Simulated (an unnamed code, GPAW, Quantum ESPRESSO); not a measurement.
# AgI: valence-band photoemission, part 4 of 8

Wanted: projected DOS of AgI, weighted into photoemission and X-ray emission spectra, at several levels of theory.

unnamed code, Quantum ESPRESSO 7.5 and GPAW 26.7.0; DFT, PBE, plane-wave PAW, default files, scalar-relativistic (the session's first sound run).

So far, pressure (GPa): step 2 (self-consistent run, DOS and bands, PBE) 1.83; step 3 (with spin–orbit coupling, PBE spin-orbit) 1.84; step 4 (another volume, PBE) 0.573.

The database entry behind the starting cell is an old determination (1935), so it need not match the best structure at ambient conditions.

## (5) Quantum ESPRESSO: self-consistent run

This step: DFT, PBE, plane waves, ultrasoft GBRV pseudopotentials, scalar-relativistic (Quantum ESPRESSO 7.5).

The main run's cell is run in Quantum ESPRESSO, with other potentials, to see which digits hang on the program.

Contents of scf.in:

```
&control
  calculation = 'scf'
  prefix = 'pes'
  outdir = './tmp'
  pseudo_dir = './pp'
  tprnfor = .true.
  tstress = .true.
/
&system
  ibrav = 0
  nat = 4
  ntyp = 2
  ecutwfc = 40.0
  ecutrho = 200.0
  occupations = 'smearing'
  nbnd = 38
  smearing = 'fd'
  degauss = 0.00147
/
&electrons
  conv_thr = 4e-09
  mixing_beta = 0.5
  electron_maxstep = 120
/
ATOMIC_SPECIES
I 126.9045 i_pbe_v1.uspp.F.UPF
Ag 107.8682 ag_pbe_v1.4.uspp.F.UPF
CELL_PARAMETERS angstrom
 4.590000000 0.000000000 0.000000000
 -2.295000000 3.975056603 0.000000000
 0.000000000 0.000000000 7.520000000
ATOMIC_POSITIONS crystal
I 0.333333333 0.666666667 0.500000000
I 0.666666667 0.333333333 0.000000000
Ag 0.333333333 0.666666667 0.130000000
Ag 0.666666667 0.333333333 0.630000000
K_POINTS automatic
6 6 4 0 0 0
```

Started as:

```console
OMP_NUM_THREADS=1 mpirun -n 4 pw.x -nk 4 -in scf.in > scf.out
```

Log:

```text
Program PWSCF v.7.5 starts

     This program is part of the open-source Quantum ESPRESSO suite
     for quantum simulation of materials; please cite
         "P. Giannozzi et al., J. Phys.:Condens. Matter 21 395502 (2009);
         "P. Giannozzi et al., J. Phys.:Condens. Matter 29 465901 (2017);
         "P. Giannozzi et al., J. Chem. Phys. 152 154105 (2020);
          URL
     in publications or presentations arising from this work. More details at

     Parallel version (MPI & OpenMP), running on       4 processor cores
     Number of MPI processes:                 4
     Threads/MPI process:                     1

     MPI processes distributed on     1 nodes
     94632 MiB available memory on the printing compute node when the environment starts

     Current dimensions of program PWSCF are:
     Max number of different atomic species (ntypx) = 10
     Max number of k-points (npk) =  40000
     Max angular momentum in pseudopotentials (lmaxx) =  4
     Message from routine setup:
     using ibrav=0 with symmetry is DISCOURAGED, use correct ibrav instead

     K-points division:     npool     =       4
     Subspace diagonalization in iterative solution of the eigenvalue problem:
     a serial algorithm will be used

     G-vector sticks info
     --------------------
     sticks:   dense  smooth     PW     G-vecs:    dense   smooth      PW
     Sum        1039     835    253                44205    31671    5083

     Using Slab Decomposition

     bravais-lattice index     =            0
     lattice parameter (alat)  =       8.6738  a.u.
     unit-cell volume          =     925.9136 (a.u.)^3
     number of atoms/cell      =            4
     number of atomic types    =            2
     number of electrons       =        52.00
     number of Kohn-Sham states=           38
     kinetic-energy cutoff     =      40.0000  Ry
     charge density cutoff     =     200.0000  Ry
     scf convergence threshold =      4.0E-09
     mixing beta               =       0.5000
     number of iterations used =            8  plain     mixing
     Exchange-correlation=  SLA  PW   PBX  PBC
                           (   1   4   3   4   0   0   0)

     celldm(1)=   8.673843  celldm(2)=   0.000000  celldm(3)=   0.000000
     celldm(4)=   0.000000  celldm(5)=   0.000000  celldm(6)=   0.000000

     crystal axes: (cart. coord. in units of alat)
               a(1) = (   1.000000   0.000000   0.000000 )
               a(2) = (  -0.500000   0.866025   0.000000 )
               a(3) = (   0.000000   0.000000   1.638344 )

     reciprocal axes: (cart. coord. in units 2 pi/alat)
               b(1) = (  1.000000  0.577350 -0.000000 )
               b(2) = (  0.000000  1.154701  0.000000 )
               b(3) = (  0.000000 -0.000000  0.610372 )

     PseudoPot. # 1 for I  read from file:
     ./pp/i_pbe_v1.uspp.F.UPF
     Pseudo is Ultrasoft + core correction, Zval =  7.0
     Generated by new atomic code, or converted to UPF format
     Using radial grid of  893 points,  6 beta functions with:
                l(1) =   0
                l(2) =   0
                l(3) =   1
                l(4) =   1
                l(5) =   2
                l(6) =   2
     Q(r) pseudized with  8 coefficients,  rinner =    1.500   1.500   1.500
                                                       1.500   1.500

     PseudoPot. # 2 for Ag read from file:
     ./pp/ag_pbe_v1.4.uspp.F.UPF
     Pseudo is Ultrasoft + core correction, Zval = 19.0
     Generated by new atomic code, or converted to UPF format
     Using radial grid of  887 points,  6 beta functions with:
                l(1) =   0
                l(2) =   0
                l(3) =   1
                l(4) =   1
                l(5) =   2
                l(6) =   2
     Q(r) pseudized with  6 coefficients,  rinner =    1.300   1.300   1.300
                                                       1.300   1.300

     atomic species   valence    mass     pseudopotential
     I                 7.00   126.90450     I ( 1.00)
     Ag               19.00   107.86820     Ag( 1.00)

     12 Sym. Ops. (no inversion) found ( 6 have fractional translation)

   Cartesian axes

     site n.     atom                  positions (alat units)
         1        I      tau(   1) = (  -0.0000000   0.5773503   0.8191721  )
         2        I      tau(   2) = (   0.5000000   0.2886751   0.0000000  )
         3        Ag     tau(   3) = (  -0.0000000   0.5773503   0.2129847  )
         4        Ag     tau(   4) = (   0.5000000   0.2886751   1.0321569  )

     number of k points=    21  Fermi-Dirac smearing, width (Ry)=  0.0015
                       cart. coord. in units 2pi/alat
        k(    1) = (   0.0000000   0.0000000   0.0000000), wk =   0.0138889
        k(    2) = (   0.0000000   0.0000000   0.1525931), wk =   0.0277778
        k(    3) = (   0.0000000   0.0000000  -0.3051862), wk =   0.0138889
        k(    4) = (   0.0000000   0.1924501   0.0000000), wk =   0.0833333
        k(    5) = (   0.0000000   0.1924501   0.1525931), wk =   0.1666667
        k(    6) = (   0.0000000   0.1924501  -0.3051862), wk =   0.0833333
        k(    7) = (   0.0000000   0.3849002   0.0000000), wk =   0.0833333
        k(    8) = (   0.0000000   0.3849002   0.1525931), wk =   0.1666667
        k(    9) = (   0.0000000   0.3849002  -0.3051862), wk =   0.0833333
        k(   10) = (   0.0000000  -0.5773503   0.0000000), wk =   0.0416667
        k(   11) = (   0.0000000  -0.5773503   0.1525931), wk =   0.0833333
        k(   12) = (   0.0000000  -0.5773503  -0.3051862), wk =   0.0416667
        k(   13) = (   0.1666667   0.2886751   0.0000000), wk =   0.0833333
        k(   14) = (   0.1666667   0.2886751   0.1525931), wk =   0.1666667
        k(   15) = (   0.1666667   0.2886751  -0.3051862), wk =   0.0833333
        k(   16) = (   0.1666667   0.4811252   0.0000000), wk =   0.1666667
        k(   17) = (   0.1666667   0.4811252   0.1525931), wk =   0.3333333
        k(   18) = (   0.1666667   0.4811252  -0.3051862), wk =   0.1666667
        k(   19) = (   0.3333333   0.5773503   0.0000000), wk =   0.0277778
        k(   20) = (   0.3333333   0.5773503   0.1525931), wk =   0.0555556
        k(   21) = (   0.3333333   0.5773503  -0.3051862), wk =   0.0277778

     Dense  grid:    44205 G-vectors     FFT dimensions: (  40,  40,  64)

     Smooth grid:    31671 G-vectors     FFT dimensions: (  36,  36,  60)

     Check: negative core charge=   -0.000003

     Initial potential from superposition of free atoms
[...]
Davidson diagonalization with overlap
     ethr =  3.60E-05,  avg # of iterations =  4.3

     total energy              =    -722.62203786 Ry
     estimated scf accuracy    <       0.00032769 Ry

     iteration #  5     ecut=    40.00 Ry     beta= 0.50
     Davidson diagonalization with overlap
     ethr =  6.30E-07,  avg # of iterations =  4.6

     total energy              =    -722.62209787 Ry
     estimated scf accuracy    <       0.00000472 Ry

     iteration #  6     ecut=    40.00 Ry     beta= 0.50
     Davidson diagonalization with overlap
     ethr =  9.07E-09,  avg # of iterations =  2.4

     total energy              =    -722.62209938 Ry
     estimated scf accuracy    <       0.00000065 Ry

     iteration #  7     ecut=    40.00 Ry     beta= 0.50
     Davidson diagonalization with overlap
     ethr =  1.26E-09,  avg # of iterations =  2.4

     total energy              =    -722.62209953 Ry
     estimated scf accuracy    <       0.00000033 Ry

     iteration #  8     ecut=    40.00 Ry     beta= 0.50
     Davidson diagonalization with overlap
     ethr =  6.26E-10,  avg # of iterations =  2.0

     End of self-consistent calculation

          k = 0.0000 0.0000 0.0000 (  3971 PWs)   bands (ev):

   -85.0134 -85.0133 -48.5250 -48.5245 -48.5180 -48.5180 -48.5178 -48.5178
    -7.2227  -6.9282   1.3382   1.4067   1.4143   1.4143   1.5772   1.5772
     2.4686   2.4686   2.5567   2.5567   2.6390   4.8251   4.8251   5.5371
     5.5714   5.5714   6.9465   8.2656  11.3553  11.3553  11.4918  12.2815
    12.2815  12.9497  14.2907  14.2908  14.4236  15.2706

          k = 0.0000 0.0000 0.1526 (  3941 PWs)   bands (ev):

   -85.0134 -85.0133 -48.5246 -48.5245 -48.5178 -48.5178 -48.5178 -48.5178
    -7.1813  -6.9732   1.3031   1.3172   1.4327   1.4327   1.5470   1.5470
     2.4857   2.4857   2.5490   2.5490   3.0273   4.8708   4.9289   4.9289
     5.4557   5.4557   7.6152   8.3097  11.1545  11.4262  11.4262  12.0551
    12.0551  12.2724  14.4670  14.6902  14.6902  15.5834

          k = 0.0000 0.0000-0.3052 (  3928 PWs)   bands (ev):

   -85.0133 -85.0133 -48.5246 -48.5246 -48.5177 -48.5177 -48.5177 -48.5177
    -7.0790  -7.0790   1.2606   1.2606   1.4841   1.4841   1.4841   1.4841
     2.5217   2.5217   2.5217   2.5217   3.8795   3.8795   5.1863   5.1863
     5.1863   5.1863   8.2620   8.2620  11.2542  11.2542  11.6726  11.6726
    11.6726  11.6726  14.9064  14.9065  15.7467  15.7467

          k = 0.0000 0.1925 0.0000 (  3957 PWs)   bands (ev):

   -85.0134 -85.0133 -48.5249 -48.5244 -48.5181 -48.5179 -48.5179 -48.5178
    -7.1603  -6.8983   1.3536   1.3825   1.4523   1.5120   1.5767   1.6424
     2.4354   2.4697   2.5229   2.5679   2.7097   4.1769   4.5556   4.7721
     5.3586   5.4108   7.8159   8.9454  10.7560  11.6270  11.6293  12.1256
    12.5663  12.8137  13.3754  14.0853  15.4718  16.0271

          k = 0.0000 0.1925 0.1526 (  3959 PWs)   bands (ev):

[...]
12.5535  12.5566  13.8795  14.4553  15.6684  15.9486

          k = 0.0000 0.1925-0.3052 (  3962 PWs)   bands (ev):

[...]
12.0955  12.0955  14.8552  14.8552  15.4458  15.4459

          k = 0.0000 0.3849 0.0000 (  3957 PWs)   bands (ev):

[...]
12.9658  13.4451  14.1137  14.9287  15.0281  15.9705

          k = 0.0000 0.3849 0.1526 (  3959 PWs)   bands (ev):

[...]
12.7790  13.6653  13.7132  15.1160  15.4697  16.1584

          k = 0.0000 0.3849-0.3052 (  3962 PWs)   bands (ev):

[...]
12.8096  12.8096  14.5622  14.5622  15.6998  15.6998

          k = 0.0000-0.5774 0.0000 (  3972 PWs)   bands (ev):

[...]
13.1712  14.8752  15.1130  15.2077  15.8078  16.5368

          k = 0.0000-0.5774 0.1526 (  3960 PWs)   bands (ev):

[...]
13.4085  14.2729  14.9221  16.0882  16.3986  16.6859

          k = 0.0000-0.5774-0.3052 (  3952 PWs)   bands (ev):

[...]
13.0217  13.0217  15.2203  15.2203  16.8490  16.8490

          k = 0.1667 0.2887 0.0000 (  3955 PWs)   bands (ev):

[...]
13.0759  13.0968  14.1449  14.1804  15.8149  16.0898

          k = 0.1667 0.2887 0.1526 (  3965 PWs)   bands (ev):

[...]
12.6857  13.2073  14.2332  14.4411  15.8958  15.9726

          k = 0.1667 0.2887-0.3052 (  3954 PWs)   bands (ev):

[...]
12.6664  12.6664  14.7626  14.7626  15.6292  15.6292

          k = 0.1667 0.4811 0.0000 (  3954 PWs)   bands (ev):

[...]
13.2685  13.5085  14.6596  15.0418  15.8305  16.2453

          k = 0.1667 0.4811 0.1526 (  3951 PWs)   bands (ev):

[...]
13.1022  13.6756  14.4079  15.2360  16.4075  16.4966

          k = 0.1667 0.4811-0.3052 (  3960 PWs)   bands (ev):

[...]
13.1088  13.1088  15.0263  15.0263  16.8520  16.8521

          k = 0.3333 0.5774 0.0000 (  3951 PWs)   bands (ev):

[...]
13.1265  13.1265  14.0049  15.2557  15.2557  15.2845

          k = 0.3333 0.5774 0.1526 (  3948 PWs)   bands (ev):

   -85.0133 -85.0133 -48.5247 -48.5247 -48.5180 -48.5180 -48.5179 -48.5179
    -6.8598  -6.8598   1.4253   1.4564   1.4564   1.7150   1.8097   1.8097
     2.4679   2.4828   2.5724   2.5724   2.9178   2.9178   3.2256   4.1189
     4.2458   4.2458   9.8133   9.8133  10.3004  11.7616  11.7616  12.1292
    13.8825  13.8825  13.9027  14.2255  15.5693  15.5693

          k = 0.3333 0.5774-0.3052 (  3942 PWs)   bands (ev):

   -85.0133 -85.0133 -48.5246 -48.5246 -48.5180 -48.5180 -48.5179 -48.5179
    -6.8586  -6.8586   1.3508   1.3508   1.5472   1.5472   1.8190   1.8190
     2.4725   2.4725   2.7024   2.7024   2.8203   2.8203   3.6736   3.6736
     4.4450   4.4450   9.5031   9.5031  11.2409  11.2409  11.5360  11.5360
    13.7932  13.7932  14.0347  14.0347  16.5688  16.5688

     the Fermi energy is     6.2663 ev

!    total energy              =    -722.62209960 Ry
     estimated scf accuracy    <          3.3E-09 Ry
     smearing contrib. (-TS)   =      -0.00000000 Ry
     internal energy E=F+TS    =    -722.62209960 Ry

     The total energy is F=E-TS. E is the sum of the following terms:
     one-electron contribution =    -478.71647618 Ry
     hartree contribution      =     251.54313175 Ry
     xc contribution           =    -154.87664532 Ry
     ewald contribution        =    -340.57210985 Ry

     convergence has been achieved in   8 iterations

     Forces acting on atoms (cartesian axes, Ry/au):

     atom    1 type  1   force =     0.00000000    0.00000000    0.00318496
     atom    2 type  1   force =     0.00000000   -0.00000000    0.00318496
     atom    3 type  2   force =     0.00000000    0.00000000   -0.00318496
     atom    4 type  2   force =     0.00000000    0.00000000   -0.00318496

     Total force =     0.006370     Total SCF correction =     0.000017

     Computing stress (Cartesian axis) and pressure

          total   stress  (Ry/bohr**3)                   (kbar)     P=       13.70
   0.00007906   0.00000000  -0.00000000           11.63        0.00       -0.00
   0.00000000   0.00007906  -0.00000000            0.00       11.63       -0.00
  -0.00000000  -0.00000000   0.00012128           -0.00       -0.00       17.84

     XML data file, charge density, pseudopotentials, collected wavefunctions

     Called by init_run:

     Called by electrons:

     Called by c_bands:

     Called by *egterg:

     Called by h_psi:

     General routines

     Parallel routines

=------------------------------------------------------------------------------=
   JOB DONE.
=------------------------------------------------------------------------------=
```

This step gave:

| Quantity | Value |
| --- | --- |
| free energy | -9831.7745 eV |
| Fermi energy | 6.266 eV |
| pressure | 1.370 GPa |
| gap on the k-mesh | 1.375 eV |

At this level the gap is 1.38 eV on the k-mesh of the self-consistent run, which can miss the band edges.

[end of part 4 of 8]

[Logs are printed without paths, hosts, clocks, repeated set-up lines and the standing remarks that a program may print on its own settings, such as how far it seeks lower states.]

[Hosts, paths, dates, database ids (printed as entryN), source tags and the programs' standing remarks are cut or masked in the printed files.]

[Maps of the electrostatic potential energy from the unnamed code leave out the sawtooth potential of an applied field or a dipole correction, so their vacuum need not be flat; work functions include it.]

[Peak lists hold at most the 14 tallest peaks of each spectrum; further lines can be left out.]
